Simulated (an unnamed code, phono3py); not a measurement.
## TePb (Fm-3m): thermal conductivity with phono3py

Aim: with force constants in hand, see how mesh, solver, isotopes and boundaries change the conductivity of TePb.

What experiment has found for this phase:
- thermal conductivity 2.4 W/m/K near room temperature (given in “Ultralow thermal conductivity from transverse acoustic phonon suppression in distorted crystalline \alpha-MgAgSb”, 2020, arxiv:2001.07070)
- thermal conductivity 2.4 W/m/K near room temperature (given in “Ultralow thermal conductivity from transverse acoustic phonon suppression in distorted crystalline α-MgAgSb”, 2020, pmc:7029039)

Method: DFT LDA, scalar-relativistic, plane waves, PAW; phono3py on the unnamed code's force constants, in phono3py 4.10.0.

## 1. Set-up

The structure is cubic, space group Fm-3m (No. 225). The conventional cell has a = 6.380 Å, b = 6.380 Å, c = 6.380 Å, α = 90.00°, β = 90.00°, γ = 90.00°. Te has 6 Pb at 3.19 Å nearest. Pb has 6 Te at 3.19 Å nearest. Farther neighbours and most contacts between anions are not listed.

## 2. Relaxation-time solution

The base run: each mode relaxes on its own with natural isotopes, and rates are split into normal and umklapp parts.

phono3py.yaml reads:

```yaml
phono3py:
  version: "4.10.0"
  frequency_unit_conversion_factor: 15.633302
  symmetry_tolerance: 1.00000e-05

physical_unit:
  atomic_mass: "AMU"
  length: "angstrom"

space_group:
  type: "Fm-3m"
  number: 225
  Hall_symbol: "-F 4 2 3"

primitive_matrix:
- [  1.000000000000000,  0.000000000000000,  0.000000000000000 ]
- [  0.000000000000000,  1.000000000000000,  0.000000000000000 ]
- [  0.000000000000000,  0.000000000000000,  1.000000000000000 ]

supercell_matrix:
- [   3,   0,   0 ]
- [   0,   3,   0 ]
- [   0,   0,   3 ]

# [primitive_cell block left out]
unit_cell:
  lattice:
  - [     0.000000000000000,     3.189892505300000,     3.189892505300000 ] # a
  - [     3.189892505300000,     0.000000000000000,     3.189892505300000 ] # b
  - [     3.189892505300000,     3.189892505300000,     0.000000000000000 ] # c
  points:
  - symbol: Te # 1
    coordinates: [  0.500000000000000,  0.500000000000000,  0.500000000000000 ]
    mass: 127.600000
    reduced_to: 1
  - symbol: Pb # 2
    coordinates: [  0.000000000000000,  0.000000000000000,  0.000000000000000 ]
    mass: 207.200000
    reduced_to: 2

# [supercell block left out]
phonon_supercell_matrix:
- [   6,   0,   0 ]
- [   0,   6,   0 ]
- [   0,   0,   6 ]

# [phonon_primitive_cell block left out]
# [phonon_supercell block left out]
nac:
  born_effective_charge:
  - # 1 (Te)
    - [ -6.074779961624651,  0.000000000000000,  0.000000000000000 ]
    - [  0.000000000000000, -6.074779961624651,  0.000000000000000 ]
    - [  0.000000000000000,  0.000000000000000, -6.074779961624651 ]
  - # 2 (Pb)
    - [  6.074779961624651,  0.000000000000000,  0.000000000000000 ]
    - [  0.000000000000000,  6.074779961624651,  0.000000000000000 ]
    - [  0.000000000000000,  0.000000000000000,  6.074779961624651 ]
  dielectric_constant:
    - [ 33.078128008364942,  0.000000000000000,  0.000000000000000 ]
    - [  0.000000000000000, 33.078128008364935,  0.000000000000000 ]
    - [  0.000000000000000,  0.000000000000000, 33.078128008364949 ]
  unit_conversion_factor: 14.399645
```

Launch:

```sh
$ phono3py phono3py.yaml --mesh 17 17 17 --br --isotope --nu --ts 100 150 200 300 400 500 600 800
```

Output:

```text
Rust backend (phonors) using rayon (16 threads).
Running in phono3py.load mode.
Spglib version 2.8.0
----------------------------- General settings -----------------------------
Run mode: conductivity-RTA
HDF5 data compression filter: gzip
Crystal structure was read from "phono3py.yaml".
Supercell (dim): [3 3 3]
Phonon supercell (dim-fc2): [6 6 6]
Primitive matrix:
  [1. 0. 0.]
  [0. 1. 0.]
  [0. 0. 1.]
Spacegroup: Fm-3m (225)
Use -v option to watch primitive cell, unit cell, and supercell structures.
NAC parameters were read from "phono3py.yaml".
fc3 was read from "fc3.hdf5".
fc2 was read from "fc2.hdf5".
----------------------------- Force constants ------------------------------
Max drift of fc3: -0.00000000 (yyz) -0.00000000 (yyz) -0.00000000 (yzy)
Max drift of fc2: -0.00000000 (zz) -0.00000000 (zz)
--------------------------- Calculation settings ---------------------------
Non-analytical term correction (NAC): True
NAC unit conversion factor:  14.39964
BZ integration: Tetrahedron-method
Temperature:  100.0  150.0  200.0  300.0  400.0 ... 800.0
Cutoff frequency: 0.01
Mesh sampling: [ 17 17 17 ]
Generating grid system ... [ 17 17 17 ]
fc3-r2q-transformation over three atoms: True
--------------------------- Phonon calculations ----------------------------
Use NAC by Gonze et al. (no real space sum in current implementation)
  PRB 50, 13035(R) (1994), PRB 55, 10355 (1997)
  G-cutoff distance: 1.03, Number of G-points: 307, Lambda: 0.62
Running harmonic phonon calculations...
-------------------- Lattice thermal conductivity (RTA) --------------------
Running heat capacity calculations...
Running velocity calculations...
Running isotope scattering calculations with tetrahedron method...
======================= Grid point 0 (1/165) =======================
q-point: ( 0.00  0.00  0.00)
Boundary mean free path (millimeter): 1000.000
Mass variance parameters: 2.84e-04 1.94e-05
Number of triplets: 165
Frequency     group velocity (x, y, z)     |gv|
   0.000   (   0.000    0.000    0.000)    0.000
   0.000   (   0.000    0.000    0.000)    0.000
   0.000   (   0.000    0.000    0.000)    0.000
   1.015   (   0.000    0.000    0.000)    0.000
   1.015   (   0.000    0.000    0.000)    0.000
   1.015   (   0.000    0.000    0.000)    0.000
======================= Grid point 1 (2/165) =======================
q-point: ( 0.06  0.00  0.00)
Boundary mean free path (millimeter): 1000.000
Mass variance parameters: 2.84e-04 1.94e-05
Number of triplets: 489
Frequency     group velocity (x, y, z)     |gv|
   0.348   ( -11.448   11.448   11.448)   19.828
   0.348   ( -11.448   11.448   11.448)   19.828
   0.463   ( -16.221   16.221   16.221)   28.095
   1.417   ( -23.640   23.640   23.640)   40.946
   1.417   ( -23.640   23.640   23.640)   40.946
   3.311   (  -3.279    3.279    3.279)    5.679
[162 grid points left out]
======================= Grid point 1322 (165/165) =======================
q-point: ( 0.71  0.47  0.24)
Boundary mean free path (millimeter): 1000.000
Mass variance parameters: 2.84e-04 1.94e-05
Number of triplets: 1305
Frequency     group velocity (x, y, z)     |gv|
   0.998   (  -0.000    3.731   -0.431)    3.756
   1.053   (   0.000   -2.088   -6.561)    6.886
   2.017   (  -0.000    3.990   -0.600)    4.035
   2.466   (  -0.000    2.748    1.622)    3.191
   2.534   (   0.000   -2.071   -7.471)    7.753
   3.034   (   0.000    0.835   -0.155)    0.849
=================== End of collection of collisions ===================
----------- Thermal conductivity (W/m-k) with tetrahedron method -----------
#  T(K)        xx         yy         zz         yz         xz         xy
  100.0      11.419     11.419     11.419     -0.000      0.000      0.000
  150.0       7.595      7.595      7.595     -0.000      0.000      0.000
  200.0       5.701      5.701      5.701     -0.000      0.000      0.000
  300.0       3.809      3.809      3.809     -0.000      0.000      0.000
  400.0       2.861      2.861      2.861     -0.000      0.000      0.000
  500.0       2.291      2.291      2.291     -0.000      0.000      0.000
  600.0       1.910      1.910      1.910     -0.000      0.000      0.000
  800.0       1.434      1.434      1.434     -0.000      0.000      0.000

Thermal conductivity related properties were written into
"kappa-m171717.hdf5".
Summary of calculation was written in "phono3py.yaml".
```

It took 13 s on 16 threads of Arm Neoverse V2, shared host; peak memory 0.22 GiB; 98 s of CPU time.

Numbers from this step:

```yaml
kappa_at_300_k: 3.809 W/m/K
kappa_xx_yy_zz_at_300_k: 3.809, 3.809, 3.809 W/m/K
normal_share_of_three_phonon_scattering_at_300_k: 0.565
```

W/m/K. Kappa, by row:

```tsv
T (K)	xx	yy	zz	yz	xz	xy
100	11.42	11.42	11.42	0	0	0
150	7.595	7.595	7.595	0	0	0
200	5.701	5.701	5.701	0	0	0
300	3.809	3.809	3.809	0	0	0
400	2.861	2.861	2.861	0	0	0
500	2.291	2.291	2.291	0	0	0
600	1.91	1.91	1.91	0	0	0
800	1.434	1.434	1.434	0	0	0
```

The lattice thermal conductivity, xx by temperature:

```tsv
temperature (K)	lattice thermal conductivity, xx (W/m/K)
100	11.4
150	7.59
200	5.70
300	3.81
400	2.86
500	2.29
600	1.91
800	1.43
```

Mean scattering rate at 300 K against frequency:

```tsv
frequency (THz)	normal (1/ps)	umklapp (1/ps)
0.08	-	-
0.23	0.0023	1.5e-4
0.38	0.0282	0.00281
0.53	0.0336	0.00659
0.69	0.044	0.0185
0.84	0.0465	0.039
0.99	0.0554	0.0583
1.15	0.0624	0.0549
1.30	0.111	0.0559
1.45	0.134	0.0659
1.60	0.116	0.0749
1.76	0.157	0.129
1.91	0.257	0.185
2.06	0.211	0.187
2.22	0.217	0.132
2.37	0.189	0.112
2.52	0.148	0.113
2.67	0.173	0.133
2.83	0.219	0.168
2.98	0.224	0.224
3.13	0.222	0.192
3.29	0.391	0.141
3.44	0.754	0.114
3.59	1.2	0.165
```

The base value at 300 K is 3.81 W/(m K).

The lattice thermal conductivity, xx is 3.81 W/m/K at 300 K, going as T^-1.0 above 200 K.

## 3. Two programs, one set of constants

This step: DFT LDA, scalar-relativistic, plane waves, PAW (unnamed code).

The unnamed code's figure includes its coherence part. Comparison, by row:

```tsv
T (K)	unnamed-code RTA (W/m/K)	phono3py RTA (W/m/K)	difference (%)
100	11.53	11.42	-0.95
150	7.685	7.595	-1.17
200	5.785	5.701	-1.45
300	3.892	3.809	-2.13
400	2.948	2.861	-2.95
500	2.384	2.291	-3.9
600	2.009	1.91	-4.93
800	1.543	1.434	-7.06
```

## 4. Without isotopes, third order supercell 3×3×3, supercell 6×6×6

Leaving out the isotope term shows how much the natural mass disorder scatters.

This step: DFT LDA, scalar-relativistic, plane waves, PAW; phono3py on the unnamed code's force constants (phono3py 4.10.0).

phono3py.yaml is that of step 2.

Launch:

```sh
$ phono3py phono3py.yaml --mesh 17 17 17 --br --ts 100 150 200 300 400 500 600 800
```

Output:

```text
[banner, memory and clock lines left out]
Rust backend (phonors) using rayon (16 threads).
Running in phono3py.load mode.
Spglib version 2.8.0
----------------------------- General settings -----------------------------
Run mode: conductivity-RTA
HDF5 data compression filter: gzip
Crystal structure was read from "phono3py.yaml".
Supercell (dim): [3 3 3]
Phonon supercell (dim-fc2): [6 6 6]
Primitive matrix:
  [1. 0. 0.]
  [0. 1. 0.]
  [0. 0. 1.]
Spacegroup: Fm-3m (225)
Use -v option to watch primitive cell, unit cell, and supercell structures.
NAC parameters were read from "phono3py.yaml".
fc3 was read from "fc3.hdf5".
fc2 was read from "fc2.hdf5".
----------------------------- Force constants ------------------------------
Max drift of fc3: -0.00000000 (yyz) -0.00000000 (yyz) -0.00000000 (yzy)
Max drift of fc2: -0.00000000 (zz) -0.00000000 (zz)
--------------------------- Calculation settings ---------------------------
Non-analytical term correction (NAC): True
NAC unit conversion factor:  14.39964
BZ integration: Tetrahedron-method
Temperature:  100.0  150.0  200.0  300.0  400.0 ... 800.0
Cutoff frequency: 0.01
Mesh sampling: [ 17 17 17 ]
Generating grid system ... [ 17 17 17 ]
fc3-r2q-transformation over three atoms: True
--------------------------- Phonon calculations ----------------------------
  PRB 50, 13035(R) (1994), PRB 55, 10355 (1997)
  G-cutoff distance: 1.03, Number of G-points: 307, Lambda: 0.62
Running harmonic phonon calculations...
-------------------- Lattice thermal conductivity (RTA) --------------------
Running heat capacity calculations...
Running velocity calculations...
======================= Grid point 0 (1/165) =======================
q-point: ( 0.00  0.00  0.00)
Boundary mean free path (millimeter): 1000.000
Number of triplets: 165
Frequency     group velocity (x, y, z)     |gv|
   0.000   (   0.000    0.000    0.000)    0.000
   0.000   (   0.000    0.000    0.000)    0.000
   0.000   (   0.000    0.000    0.000)    0.000
   1.015   (   0.000    0.000    0.000)    0.000
   1.015   (   0.000    0.000    0.000)    0.000
   1.015   (   0.000    0.000    0.000)    0.000
======================= Grid point 1 (2/165) =======================
q-point: ( 0.06  0.00  0.00)
Boundary mean free path (millimeter): 1000.000
Number of triplets: 489
Frequency     group velocity (x, y, z)     |gv|
   0.348   ( -11.448   11.448   11.448)   19.828
   0.348   ( -11.448   11.448   11.448)   19.828
   0.463   ( -16.221   16.221   16.221)   28.095
   1.417   ( -23.640   23.640   23.640)   40.946
   1.417   ( -23.640   23.640   23.640)   40.946
   3.311   (  -3.279    3.279    3.279)    5.679
[162 grid points left out]
======================= Grid point 1322 (165/165) =======================
q-point: ( 0.71  0.47  0.24)
Boundary mean free path (millimeter): 1000.000
Number of triplets: 1305
Frequency     group velocity (x, y, z)     |gv|
   0.998   (  -0.000    3.731   -0.431)    3.756
   1.053   (   0.000   -2.088   -6.561)    6.886
   2.017   (  -0.000    3.990   -0.600)    4.035
   2.466   (  -0.000    2.748    1.622)    3.191
   2.534   (   0.000   -2.071   -7.471)    7.753
   3.034   (   0.000    0.835   -0.155)    0.849
=================== End of collection of collisions ===================
----------- Thermal conductivity (W/m-k) with tetrahedron method -----------
#  T(K)        xx         yy         zz         yz         xz         xy
  100.0      11.651     11.651     11.651     -0.000      0.000      0.000
  150.0       7.708      7.708      7.708     -0.000      0.000      0.000
  200.0       5.768      5.768      5.768     -0.000      0.000      0.000
  300.0       3.840      3.840      3.840     -0.000      0.000      0.000
  400.0       2.878      2.878      2.878     -0.000      0.000      0.000
  500.0       2.302      2.302      2.302     -0.000      0.000      0.000
  600.0       1.918      1.918      1.918     -0.000      0.000      0.000
  800.0       1.438      1.438      1.438     -0.000      0.000      0.000

Thermal conductivity related properties were written into
"kappa-m171717.hdf5".
Summary of calculation was written in "phono3py.yaml".
```

Run time: 8.9 s. Hardware: 16 threads; peak memory 0.22 GiB; 85 s of CPU time.

This step gave:

```
κ at 300 K            : 3.84 W/m/K
κ xx, yy, zz at 300 K : 3.84, 3.84, 3.84 W/m/K
```

W/m/K. Kappa, by row:

```tsv
T (K)	xx	yy	zz	yz	xz	xy
100	11.65	11.65	11.65	0	0	0
150	7.708	7.708	7.708	0	0	0
200	5.768	5.768	5.768	0	0	0
300	3.84	3.84	3.84	0	0	0
400	2.878	2.878	2.878	0	0	0
500	2.302	2.302	2.302	0	0	0
600	1.918	1.918	1.918	0	0	0
800	1.438	1.438	1.438	0	0	0
```

κ at 300 K goes from 3.81 in the base run to 3.84 W/(m K).

## 5. Another q-mesh, third order supercell 3×3×3, supercell 6×6×6

The q-mesh of the transport sums changes, with the same scattering terms.

phono3py.yaml is that of step 4.

Launch:

```sh
$ phono3py phono3py.yaml --mesh 3 3 3 --br --isotope --ts 100 300 600
```

Output:

```text
[banner, memory and clock lines left out]
Rust backend (phonors) using rayon (16 threads).
Running in phono3py.load mode.
Spglib version 2.8.0
----------------------------- General settings -----------------------------
Run mode: conductivity-RTA
HDF5 data compression filter: gzip
Crystal structure was read from "phono3py.yaml".
Supercell (dim): [3 3 3]
Phonon supercell (dim-fc2): [6 6 6]
Primitive matrix:
  [1. 0. 0.]
  [0. 1. 0.]
  [0. 0. 1.]
Spacegroup: Fm-3m (225)
Use -v option to watch primitive cell, unit cell, and supercell structures.
NAC parameters were read from "phono3py.yaml".
fc3 was read from "fc3.hdf5".
fc2 was read from "fc2.hdf5".
----------------------------- Force constants ------------------------------
Max drift of fc3: -0.00000000 (yyz) -0.00000000 (yyz) -0.00000000 (yzy)
Max drift of fc2: -0.00000000 (zz) -0.00000000 (zz)
--------------------------- Calculation settings ---------------------------
Non-analytical term correction (NAC): True
NAC unit conversion factor:  14.39964
BZ integration: Tetrahedron-method
Temperature:  100.0  300.0  600.0
Cutoff frequency: 0.01
Mesh sampling: [ 3 3 3 ]
Generating grid system ... [ 3 3 3 ]
fc3-r2q-transformation over three atoms: True
--------------------------- Phonon calculations ----------------------------
  PRB 50, 13035(R) (1994), PRB 55, 10355 (1997)
  G-cutoff distance: 1.03, Number of G-points: 307, Lambda: 0.62
Running harmonic phonon calculations...
-------------------- Lattice thermal conductivity (RTA) --------------------
Running heat capacity calculations...
Running velocity calculations...
Running isotope scattering calculations with tetrahedron method...
======================= Grid point 0 (1/4) =======================
q-point: ( 0.00  0.00  0.00)
Boundary mean free path (millimeter): 1000.000
Mass variance parameters: 2.84e-04 1.94e-05
Number of triplets: 4
Frequency     group velocity (x, y, z)     |gv|
   0.000   (   0.000    0.000    0.000)    0.000
   0.000   (   0.000    0.000    0.000)    0.000
   0.000   (   0.000    0.000    0.000)    0.000
   1.015   (   0.000    0.000    0.000)    0.000
   1.015   (   0.000    0.000    0.000)    0.000
   1.015   (   0.000    0.000    0.000)    0.000
======================= Grid point 1 (2/4) =======================
q-point: ( 0.33  0.00  0.00)
Boundary mean free path (millimeter): 1000.000
Mass variance parameters: 2.84e-04 1.94e-05
Number of triplets: 6
Frequency     group velocity (x, y, z)     |gv|
   1.502   (  -6.532    6.532    6.532)   11.313
   1.502   (  -6.532    6.532    6.532)   11.313
   2.195   ( -12.224   12.224   12.224)   21.173
   2.944   (  -0.444    0.444    0.444)    0.770
   2.944   (  -0.444    0.444    0.444)    0.770
   3.566   (   4.805   -4.805   -4.805)    8.323
======================= Grid point 4 (3/4) =======================
q-point: ( 0.33  0.33  0.00)
Boundary mean free path (millimeter): 1000.000
Mass variance parameters: 2.84e-04 1.94e-05
Number of triplets: 6
Frequency     group velocity (x, y, z)     |gv|
   0.746   (  -0.000    0.000   -0.343)    0.343
   0.746   (  -0.000    0.000   -0.343)    0.343
   1.919   (  -0.000    0.000  -15.190)   15.190
   2.216   (   0.000   -0.000    0.903)    0.903
   2.216   (   0.000   -0.000    0.903)    0.903
   2.903   (  -0.000    0.000   -3.653)    3.653
======================= Grid point 5 (4/4) =======================
q-point: (-0.33  0.33  0.00)
Boundary mean free path (millimeter): 1000.000
Mass variance parameters: 2.84e-04 1.94e-05
Number of triplets: 8
Frequency     group velocity (x, y, z)     |gv|
   1.053   (  -0.300    0.300   -0.000)    0.425
   1.485   (  -8.349    8.349   -0.000)   11.807
   2.079   ( -12.819   12.819   -0.000)   18.128
   2.470   (   0.806   -0.806    0.000)    1.140
   2.805   (  -3.695    3.695   -0.000)    5.225
   3.157   (  -1.345    1.345   -0.000)    1.902
=================== End of collection of collisions ===================
----------- Thermal conductivity (W/m-k) with tetrahedron method -----------
#  T(K)        xx         yy         zz         yz         xz         xy
  100.0       3.021      3.021      3.021     -0.000      0.000      0.000
  300.0       1.048      1.048      1.048     -0.000      0.000      0.000
  600.0       0.526      0.526      0.526     -0.000      0.000      0.000

Thermal conductivity related properties were written into
"kappa-m333.hdf5".
Summary of calculation was written in "phono3py.yaml".
```

It took 2.8 s on 16 threads; peak memory 0.22 GiB; 2.8 s of CPU time.

Numbers from this step:

```yaml
kappa_at_300_k: 1.048 W/m/K
kappa_xx_yy_zz_at_300_k: 1.048, 1.048, 1.048 W/m/K
```

W/m/K. Kappa, by row:

```tsv
T (K)	xx	yy	zz	yz	xz	xy
100	3.021	3.021	3.021	0	0	0
300	1.048	1.048	1.048	0	0	0
600	0.5262	0.5262	0.5262	0	0	0
```

This mesh is too coarse for the transport sums: κ at 300 K comes out at 1.05 against 3.81 W/(m K) in the base run.

## 6. Another q-mesh, third order supercell 3×3×3, supercell 6×6×6 (run 2)

The q-mesh of the transport sums changes, with the same scattering terms.

phono3py.yaml is that of step 5.

Launch:

```sh
$ phono3py phono3py.yaml --mesh 5 5 5 --br --isotope --ts 100 300 600
```

Output:

```text
[banner, memory and clock lines left out]
Rust backend (phonors) using rayon (16 threads).
Running in phono3py.load mode.
Spglib version 2.8.0
----------------------------- General settings -----------------------------
Run mode: conductivity-RTA
HDF5 data compression filter: gzip
Crystal structure was read from "phono3py.yaml".
Supercell (dim): [3 3 3]
Phonon supercell (dim-fc2): [6 6 6]
Primitive matrix:
  [1. 0. 0.]
  [0. 1. 0.]
  [0. 0. 1.]
Spacegroup: Fm-3m (225)
Use -v option to watch primitive cell, unit cell, and supercell structures.
[...]
2.779   (  -0.000   -0.153  -10.217)   10.219
   3.032   (   0.000    2.774   -2.449)    3.700
=================== End of collection of collisions ===================
----------- Thermal conductivity (W/m-k) with tetrahedron method -----------
#  T(K)        xx         yy         zz         yz         xz         xy
  100.0       6.277      6.277      6.277     -0.000      0.000      0.000
  300.0       2.123      2.123      2.123     -0.000      0.000      0.000
  600.0       1.066      1.066      1.066     -0.000      0.000      0.000

Thermal conductivity related properties were written into
"kappa-m555.hdf5".
Summary of calculation was written in "phono3py.yaml".
```

The job ended after 2.8 s (16 threads; peak memory 0.22 GiB; 3 s of CPU time).

W/m/K. Kappa, by row:

```tsv
T (K)	xx	yy	zz	yz	xz	xy
100	6.277	6.277	6.277	0	0	0
300	2.123	2.123	2.123	0	0	0
600	1.066	1.066	1.066	0	0	0
```

This mesh is too coarse for the transport sums: κ at 300 K comes out at 2.12 against 3.81 W/(m K) in the base run.

(Continued in part 2 of 5.)

[Logs are printed without paths, hosts, clocks, repeated set-up lines and the standing remarks that a program may print on its own settings, such as how far it seeks lower states.]

[Hosts, paths, dates, database ids (printed as entryN), source tags and the programs' standing remarks are cut or masked in the printed files.]

[A step with changed settings may run another functional than the one named; its input shows which.]
